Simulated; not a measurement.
# From PBE to G0W0: RbBrF4 (layers cut from the bulk crystal)

Wanted: the gap of RbBrF4 (layers cut from the bulk crystal) with a many-body correction, and the time that it takes.

Main program and level: unnamed code; PBE, then G0W0 on it, plane waves, PAW.

Report form: the programs' logs are mostly left out.

## (1) The starting structure

The cell holds 12 atoms: 8 F, 2 Rb and 2 Br. Its edges and angles: a = 6.351 Å, b = 6.351 Å, c = 32.500 Å, α = 90.0°, β = 90.0°, γ = 90.0°. It derives from RbBrF4. Vacuum lies along c.

The start is a generated structure, not a measured one. The default PAW set here is soft_2. Its files were made with PBE. The Coulomb interaction is cut off across the vacuum.

## (2) Relaxation

The structure is relaxed first.

This step: DFT, PBE-D3(BJ), plane waves, PAW.

File input.yaml:

```yaml
crystal:
  lattice:
    - [6.351, 0.0, 0.0]
    - [0.0, 6.351, 0.0]
    - [0.0, 0.0, 32.5]
  atoms:
    - { symbol: F, position: [0.9672005, 0.2347995, 0.4589224061] }
    - { symbol: F, position: [0.7652005, 0.7347995, 0.4589224061] }
    - { symbol: F, position: [0.2652005, 0.5327995, 0.4589224061] }
    - { symbol: F, position: [0.4672005, 0.0327995, 0.4589224061] }
    - { symbol: Rb, position: [0.1162005, 0.8837995, 0.5] }
    - { symbol: Rb, position: [0.6162005, 0.3837995, 0.5] }
    - { symbol: Br, position: [0.1162005, 0.3837995, 0.5] }
    - { symbol: Br, position: [0.6162005, 0.8837995, 0.5] }
    - { symbol: F, position: [0.2652005, 0.5327995, 0.5410775939] }
    - { symbol: F, position: [0.4672005, 0.0327995, 0.5410775939] }
    - { symbol: F, position: [0.7652005, 0.7347995, 0.5410775939] }
    - { symbol: F, position: [0.9672005, 0.2347995, 0.5410775939] }
  periodic: [true, true, false]
kpoints:
  mp_grid: { grid: [4, 4, 1] }
hamiltonian:
  xc: pbe
  dispersion: d3bj
scf:
  occupations: { method: fermi_dirac, width: 0.02 }
relax:
  f_tol: 0.01
  max_steps: 100
  cell: {}
```

Started as:

```console
$ dft run input.yaml --threads 4 --pin off --max-ram 17510MiB --backend cpu --events-out ev --progress --plain --runs-dir out
```

Wall time 1.8 min (4 threads of Arm Neoverse V1, shared host); peak memory 2.4 GiB.

Relaxation path:

| step | energy less that of the first step (eV) | largest force component (eV/Å) | volume (Å³) |
| --- | --- | --- | --- |
| 1 | 0.0000 | 0.4465 | 1310.89 |
| 2 | -0.6568 | 0.1837 | 1441.36 |
| 3 | -0.7360 | 0.0551 | 1509.18 |
| 4 | -0.7375 | 0.0039 | 1508.77 |
| 5* | -1.0048 | 0.0054 | 1508.77 |
| 6 | -1.0717 | 0.0194 | 1568.96 |
| 7 | -1.0535 | 0.0281 | 1640.46 |
| 8 | -1.0601 | 0.0027 | 1634.01 |
| 9* | -1.1545 | 0.0053 | 1634.01 |
| 10 | -1.1502 | 0.0031 | 1655.97 |
| 11* | -1.1596 | 0.0036 | 1655.97 |
| 12 | -1.1567 | 0.0065 | 1664.82 |
| 13* | -1.1601 | 0.0063 | 1664.82 |

Relaxation steps marked * repeat the geometry before them on a plane-wave basis chosen anew for their cell, so energy and pressure can jump there.

The run keeps the 16 symmetry operations that it works with, so distortions that break them were not tested.

| cell as run | before | after | change |
| --- | --- | --- | --- |
| a (Å) | 6.351 | 7.157 | +12.7 % |
| b (Å) | 6.351 | 7.157 | +12.7 % |

The atoms that moved most (Å, along periodic axes as changes of fractional coordinates times the final cell, across vacuum about the mean position):

| atom | dx | dy | dz | length |
| --- | --- | --- | --- | --- |
| F11 | -0.068 | 0.068 | -0.020 | 0.098 |
| F2 | -0.068 | 0.068 | 0.020 | 0.098 |
| F12 | 0.068 | 0.068 | -0.020 | 0.098 |
| F1 | 0.068 | 0.068 | 0.020 | 0.098 |
| F10 | 0.068 | -0.068 | -0.020 | 0.098 |
| F9 | -0.068 | -0.068 | -0.020 | 0.098 |
| F4 | 0.068 | -0.068 | 0.020 | 0.098 |
| F3 | -0.068 | -0.068 | 0.020 | 0.098 |

Final coordinates:

```cif
data_structure
_symmetry_space_group_name_H-M 'P 1'
_symmetry_Int_Tables_number 1
_cell_length_a 7.1572
_cell_length_b 7.1572
_cell_length_c 32.5000
_cell_angle_alpha 90.000
_cell_angle_beta 90.000
_cell_angle_gamma 90.000
_cell_volume 1664.82
loop_
_atom_site_label
_atom_site_type_symbol
_atom_site_fract_x
_atom_site_fract_y
_atom_site_fract_z
_atom_site_occupancy
F1 F 0.97671 0.24431 0.45953 1
F2 F 0.75569 0.74431 0.45953 1
F3 F 0.25569 0.52329 0.45953 1
F4 F 0.47671 0.02329 0.45953 1
Rb5 Rb 0.11620 0.88380 0.50000 1
Rb6 Rb 0.61620 0.38380 0.50000 1
Br7 Br 0.11620 0.38380 0.50000 1
Br8 Br 0.61620 0.88380 0.50000 1
F9 F 0.25569 0.52329 0.54047 1
F10 F 0.47671 0.02329 0.54047 1
F11 F 0.75569 0.74431 0.54047 1
F12 F 0.97671 0.24431 0.54047 1
```

## (3) Bands along the symmetry lines

Levels along a band path and on the mesh show where this functional puts the band edges.

This step: DFT, PBE, plane waves, PAW.

The cell differs from the one that the last finished run ended in (c 32.500 → 28.500 Å).

File input.yaml:

```yaml
crystal:
  lattice:
    - [7.1571801264, 0.0, 0.0]
    - [0.0, 7.1571801264, 0.0]
    - [0.0, 0.0, 28.5]
  atoms:
    - { symbol: F, position: [0.9767126762, 0.2443116762, 0.45385248] }
    - { symbol: F, position: [0.7556883238, 0.7443116762, 0.45385248] }
    - { symbol: F, position: [0.2556883238, 0.5232873238, 0.45385248] }
    - { symbol: F, position: [0.4767126762, 0.0232873238, 0.45385248] }
    - { symbol: Rb, position: [0.1162005, 0.8837995, 0.5] }
    - { symbol: Rb, position: [0.6162005, 0.3837995, 0.5] }
    - { symbol: Br, position: [0.1162005, 0.3837995, 0.5] }
    - { symbol: Br, position: [0.6162005, 0.8837995, 0.5] }
    - { symbol: F, position: [0.2556883238, 0.5232873238, 0.54614752] }
    - { symbol: F, position: [0.4767126762, 0.0232873238, 0.54614752] }
    - { symbol: F, position: [0.7556883238, 0.7443116762, 0.54614752] }
    - { symbol: F, position: [0.9767126762, 0.2443116762, 0.54614752] }
  periodic: [true, true, false]
kpoints:
  mp_grid: { grid: [2, 2, 1] }
  band_path:
    path: [[0, 0, 0], [0.5, 0, 0], [0.5, 0.5, 0], [0, 0.5, 0], [0, 0, 0]]
    npoints: 10
hamiltonian:
  xc: pbe
scf:
  occupations: { method: fermi_dirac, width: 0.02 }
  n_extra_bands: 8
output:
  eigenvalues: true
  forces: true
  stress: true
  write_density: true
  write_potential: true
  elf: true
  volumetric_format: npy
```

Wall time 26 s (4 threads); peak memory 2.7 GiB.

This step gave:

```yaml
filled_bands: 44
gap: 3.555 eV
valence_top_at: Γ
conduction_bottom_at: Γ
least_direct_gap: 3.555 eV
cell_height: 28.50 Å
thickness_between_outer_atoms: 2.630 Å
ionisation_potential_top_face: 8.080 eV
electron_affinity_top_face: 4.525 eV
```

Over mesh and path the gap is 3.555 eV, direct, at k = Γ. The program's warnings for this run: xc potential rough in thin density.

Electronic bands along the path, in eV, zero at the top of the highest nominally filled band:

| point | band 41 | band 42 | band 43 | band 44 | band 45 | band 46 | band 47 | band 48 |
| --- | --- | --- | --- | --- | --- | --- | --- | --- |
| Γ | -1.26 | -1.13 | 0.00 | 0.00 | 3.55 | 3.91 | 4.19 | 4.19 |
| halfway | -1.23 | -1.15 | -0.01 | -0.01 | 3.60 | 3.85 | 4.16 | 4.17 |
| X | -1.18 | -1.18 | -0.02 | -0.02 | 3.72 | 3.72 | 4.14 | 4.14 |
| halfway | -1.18 | -1.18 | -0.02 | -0.02 | 3.71 | 3.71 | 4.12 | 4.12 |
| S | -1.18 | -1.18 | -0.03 | -0.03 | 3.71 | 3.71 | 4.10 | 4.10 |
| halfway | -1.18 | -1.18 | -0.02 | -0.02 | 3.71 | 3.71 | 4.12 | 4.12 |
| Y | -1.18 | -1.18 | -0.02 | -0.02 | 3.72 | 3.72 | 4.14 | 4.14 |
| halfway | -1.23 | -1.15 | -0.01 | -0.01 | 3.60 | 3.85 | 4.16 | 4.17 |
| Γ | -1.26 | -1.13 | 0.00 | 0.00 | 3.55 | 3.91 | 4.19 | 4.19 |

ELF in the ca plane at fractional y = 0.384, with atoms of Rb and Br within 0.2 Å of it. It is the smooth field of the valence electrons, not physical close to the nuclei.

Ten even steps from '0' (0.00) to '9' (0.87), each cell a mean:
```
00000000000000000135422664235421000000000000
00000000000000000134420111134320000000000000
00000000000000000012100000012110000000000000
00000000000000000000001342000000000000000000
00000000000000000000147998620000000000000000
00000000000000000000489989961000000000000000
00000000000000000002699438983000000000000000
00000000000000000002699427983000000000000000
00000000000000000000489989961000000000000000
00000000000000000000148999620000000000000000
00000000000000000000001342000000000000000000
00000000000000000012100000012110000000000000
00000000000000000134420110134320000000000000
00000000000000000135422563235421000000000000
00000000000000000123326997323310000000000000
00000000000000000001147436521100000000000000
00000000000000000000144002620000000000000000
00000000000000000001147335621000000000000000
00000000000000000123326998423310000000000000
```
Columns run along c (16.0 Å, from fractional 0.20 to 0.76 of the cell), rows up along a (7.2 Å). Atoms in or near the plane, at fractional coordinates: Rb at (0.50, 0.62), Br at (0.50, 0.12).

Electrostatic potential energy in the ca plane at fractional y = 0.384, with atoms of Rb and Br within 0.2 Å of it. With pseudopotentials it is smooth inside the atoms' cores, unlike the true potential.

Values in eV, 10 rows by 16 columns, each cell a mean:
```
  0   0   0   0   0   0  -1  -5  -6  -2   0   0   0   0   0   0
  0   0   0   0   0   0  -1  -4  -5  -2   0   0   0   0   0   0
  0   0   0   0   0  -1  -2 -14 -22  -5  -1   0   0   0   0   0
  0   0   0   0   0  -1  -4 -32 -44  -9  -1   0   0   0   0   0
  0   0   0   0   0  -1  -3 -23 -35  -7  -1   0   0   0   0   0
  0   0   0   0   0   0  -1  -5  -7  -3  -1   0   0   0   0   0
  0   0   0   0   0   0  -1  -3  -4  -2   0   0   0   0   0   0
  0   0   0   0   0   0  -2 -14 -23  -4   0   0   0   0   0   0
  0   0   0   0   0   0  -2 -32 -44  -8   0   0   0   0   0   0
  0   0   0   0   0   0  -2 -24 -36  -6   0   0   0   0   0   0
```
Columns run along c (16.0 Å, from fractional 0.22 to 0.78 of the cell; values clipped at the 3rd and 97th percentile), rows up along a (7.2 Å). Atoms in or near the plane, at fractional coordinates: Rb at (0.50, 0.62), Br at (0.50, 0.12).

## (4) The quasiparticle correction

G0W0 replaces the xc potential by a self-energy built once from the orbitals of the start. Levels are corrected in the window of bands that the input names, at points of the mesh.

This step: G0W0 on PBE, plane waves, PAW.

input.yaml, the sections that differ from step 3:

```yaml
kpoints:
  mp_grid: { grid: [2, 2, 1] }
scf:
  occupations: { method: fixed }
  convergence: { dr2_threshold: 1.0e-10 }
gw:
  n_empty_bands: 1000
  ecut_chi: 45.0
  qp_bands: [v4, c4]
  qp_kpoints: band_edges
  screening: { model: contour_deformation }
# crystal, hamiltonian: as in step 3
# output: removed
```

The job ended after 8.8 min (4 threads; peak memory 14 GiB).

Numbers from this step:

```
bands summed                                    : 1044
plane waves in the screening matrix             : 1003
q-points in the mesh                            : 4
G0W0 gap over the corrected points              : 8.701 eV
k of the valence top                            : 0, 0, 0
k of the conduction bottom                      : 0, 0, 0
starting gap on the mesh                        : 3.555 eV
Z at the valence top                            : 0.8212
Z at the conduction bottom                      : 0.8474
least direct G0W0 gap over the corrected points : 8.701 eV
```

Over all 3 irreducible mesh points the G0W0 gap is 8.701 eV, direct, at k = Γ. The PBE gap of this run on the mesh is 3.555 eV. The two states that bound the G0W0 gap lie that far apart at the start, so the correction of the gap is 8.701 − 3.555 = +5.146 eV. The program's warnings for this run: eigensolver not converged.

Labels follow the order of the start: v1 is the top filled band, c1 the lowest empty one; levels that stay degenerate share a row, the window can cut a multiplet, doubted levels are not marked in this list, bands outside the window were not corrected, and the list may be a part of the corrected levels. Levels before and after the correction, in eV, zero at the valence-band top of each column:

|  | conduction bottom | valence top |
| --- | --- | --- |
| Kohn-Sham | 3.55 | 0.00 |
| G0W0 | 8.70 | 0.00 |

|  | level | occupation | energy (eV) |
| --- | --- | --- | --- |
| Kohn-Sham | Γ v4 | 2 | -1.258 |
| Kohn-Sham | Γ v3 | 2 | -1.133 |
| Kohn-Sham | Γ v2-v1 | 2 | 0.000 |
| Kohn-Sham | Γ c1 | 0 | 3.555 |
| Kohn-Sham | Γ c2 | 0 | 3.909 |
| Kohn-Sham | Γ c3-c4 | 0 | 4.191 |
| G0W0 | Γ v4 | 2 | -0.760 |
| G0W0 | Γ v3 | 2 | -0.596 |
| G0W0 | Γ v2-v1 | 2 | 0.000 |
| G0W0 | Γ c1 | 0 | 8.701 |
| G0W0 | Γ c2 | 0 | 9.243 |
| G0W0 | Γ c3-c4 | 0 | 9.498 |

The parts of the quasiparticle energy for the two states that bound the G0W0 gap, in eV on the run's own scale (QP = start + Σx + Σc − Vxc, with Σc at the quasiparticle energy):

| edge | k | band | start | Σx | Σc | Vxc | Z | QP |
| --- | --- | --- | --- | --- | --- | --- | --- | --- |
| valence top | Γ | 43 | −8.080 | −27.045 | 3.610 | −21.024 | 0.821 | −10.492 |
| conduction bottom | Γ | 45 | −4.525 | −16.126 | −1.583 | −20.444 | 0.847 | −1.790 |

## (5) Spin-orbit coupling

This run has two-component orbitals with spin-orbit coupling.

This step: DFT, PBE with spin-orbit coupling, plane waves, PAW.

Edit input.yaml of step 4 so:

```diff
@@ -21,2 +21,5 @@
   mp_grid: { grid: [2, 2, 1] }
+  band_path:
+    path: [[0.0, 0.0, 0.0], [0.5, 0.0, 0.0], [0.5, 0.5, 0.0], [0.0, 0.5, 0.0]]
+    npoints: 1
 hamiltonian:
@@ -25,8 +28,9 @@
   occupations: { method: fixed }
-  convergence: { dr2_threshold: 1.0e-10 }
-gw:
-  n_empty_bands: 1000
-  ecut_chi: 45.0
-  qp_bands: [v4, c4]
-  qp_kpoints: band_edges
-  screening: { model: contour_deformation }
+  n_extra_bands: 16
+magnetization:
+  noncollinear: true
+  spin_orbit: true
+output:
+  eigenvalues: true
+  forces: true
+  stress: true
```

Run time: 91 s. Hardware: 4 threads; peak memory 5.9 GiB; 6 min of CPU time.

This step gave:

```
gap                             : 3.537 eV
valence top at                  : Γ
conduction bottom at            : Γ
least direct gap                : 3.537 eV
cell height                     : 28.50 Å
thickness between outer atoms   : 2.630 Å
ionisation potential (top face) : 8.085 eV
electron affinity (top face)    : 4.548 eV
```

Over mesh and listed points the gap is 3.537 eV, direct, at k = Γ. PBE+SOC against PBE: 3.537 − 3.555 = −0.018 eV, with the same mesh, set of files (read in its fully relativistic form for the spin-orbit run) and cutoff, and both edges at the same k points. The spin-orbit run sees mesh and listed points alone, so its gap is an upper bound: the coupling can move an edge off these points, and the change over the zone, its sign included where it is small, is not known.

## (6) Side by side

Each gap is the least one over the points named; times are wall times on shared hosts, not benchmarks. A G0W0 time includes the run's own self-consistent start. Runs with listed points see these and the mesh alone, so an edge that moves elsewhere is missed. Rows marked * are further runs, not shown as steps, whose inputs differ from the G0W0 step on the same start in the columns given; solver thresholds can differ too. Rows marked ? have an edge level that the program doubts.

| level | mesh | files, cutoff | bands summed, screening | points | gap (eV) | valence top | conduction bottom | least direct gap (eV) | time |
| --- | --- | --- | --- | --- | --- | --- | --- | --- | --- |
| PBE | 2×2×1 | soft_2 PAW, 420 eV | - | mesh and path | 3.555 | Γ | Γ | 3.555 | 26 s |
| PBE+SOC | 2×2×1 | soft_2 PAW, 420 eV | - | mesh and listed points | 3.537 | Γ | Γ | 3.537 | 91 s |
| G0W0@PBE*? | 2×2×1 | soft_2 PAW, 420 eV | 458, 25 eV | all 3 irreducible mesh points | 9.087 | Γ | Γ | 9.087 | 1.8 min |
| G0W0@PBE | 2×2×1 | soft_2 PAW, 420 eV | 1044, 45 eV | all 3 irreducible mesh points | 8.701 | Γ | Γ | 8.701 | 8.8 min |

## (7) Outcome

```yaml
pbe_gap_over_mesh_and_path: 3.555 eV, direct, at k = Γ
g0w0_pbe_gap_over_all_3_irreducible_mesh_points: 8.701 eV, direct, at k = Γ
pbe_soc_gap_over_mesh_and_listed_points: 3.537 eV
gw_settings: 2×2×1 mesh, 1000 empty bands, screening to 45 eV
known_limits: finite bands, screening cutoff and k mesh; no spin-orbit coupling in G0W0; screening cutoff under 40 eV in some runs
```

**Reading.** Over all 3 irreducible mesh points the G0W0 gap is 8.701 eV, direct, at k = Γ. The PBE gap of this run on the mesh is 3.555 eV. The two states that bound the G0W0 gap lie that far apart at the start, so the correction of the gap is 8.701 − 3.555 = +5.146 eV. The valence state moves by −10.492 − (−8.080) = −2.412 eV and the conduction state by −1.790 − (−4.525) = +2.735 eV, on the run's own scale; how far single levels stand from their limit in bands is not shown. Both edges that PBE shows over mesh and path lie at k points where levels were corrected. Levels at other points were not corrected, so a lower G0W0 gap elsewhere in the zone is not ruled out. From 458 bands and 25 eV to 1044 bands and 45 eV the gap moves by 8.701 − 9.087 = −0.386 eV; bands and screening cutoff rise together, so their parts are not told apart. Two runs can't test a law of convergence, so the limit is not known. PBE+SOC against PBE: 3.537 − 3.555 = −0.018 eV, with the same mesh, set of files (read in its fully relativistic form for the spin-orbit run) and cutoff, and both edges at the same k points. The spin-orbit run sees mesh and listed points alone, so its gap is an upper bound: the coupling can move an edge off these points, and the change over the zone, its sign included where it is small, is not known. What spin-orbit coupling does to the G0W0 levels was not computed, so no sum with the G0W0 gap is formed. For the G0W0 step: the program's warnings for this run: eigensolver not converged. The G0W0 runs are scalar-relativistic. No pair of G0W0 runs that differ in the mesh alone is shown (2×2×1 is a supercell whose nearest images lie 14 Å apart), so the error from the mesh is not known here. G0W0 is shown with one set of atomic data (soft_2 PAW), so the error from the files is not known here. A screening cutoff under 40 eV is crude: G0W0@PBE with 458 bands at 25 eV.

[Paths, hosts, dates, memory and timing lines, banners, echoed tables and standing remarks are left out of the program output.]

[Logs are printed without paths, hosts, clocks, repeated set-up lines and the standing remarks that a program may print on its own settings, such as how far it seeks lower states.]

[Runs of the session that timed out or met a known fault of the program may be left out.]

[Cells called generated may have been cut or substituted from an entry of the Crystallography Open Database or the Materials Project.]

[Hosts, paths, dates, database ids (printed as entryN), source tags and the programs' standing remarks are cut or masked in the printed files.]
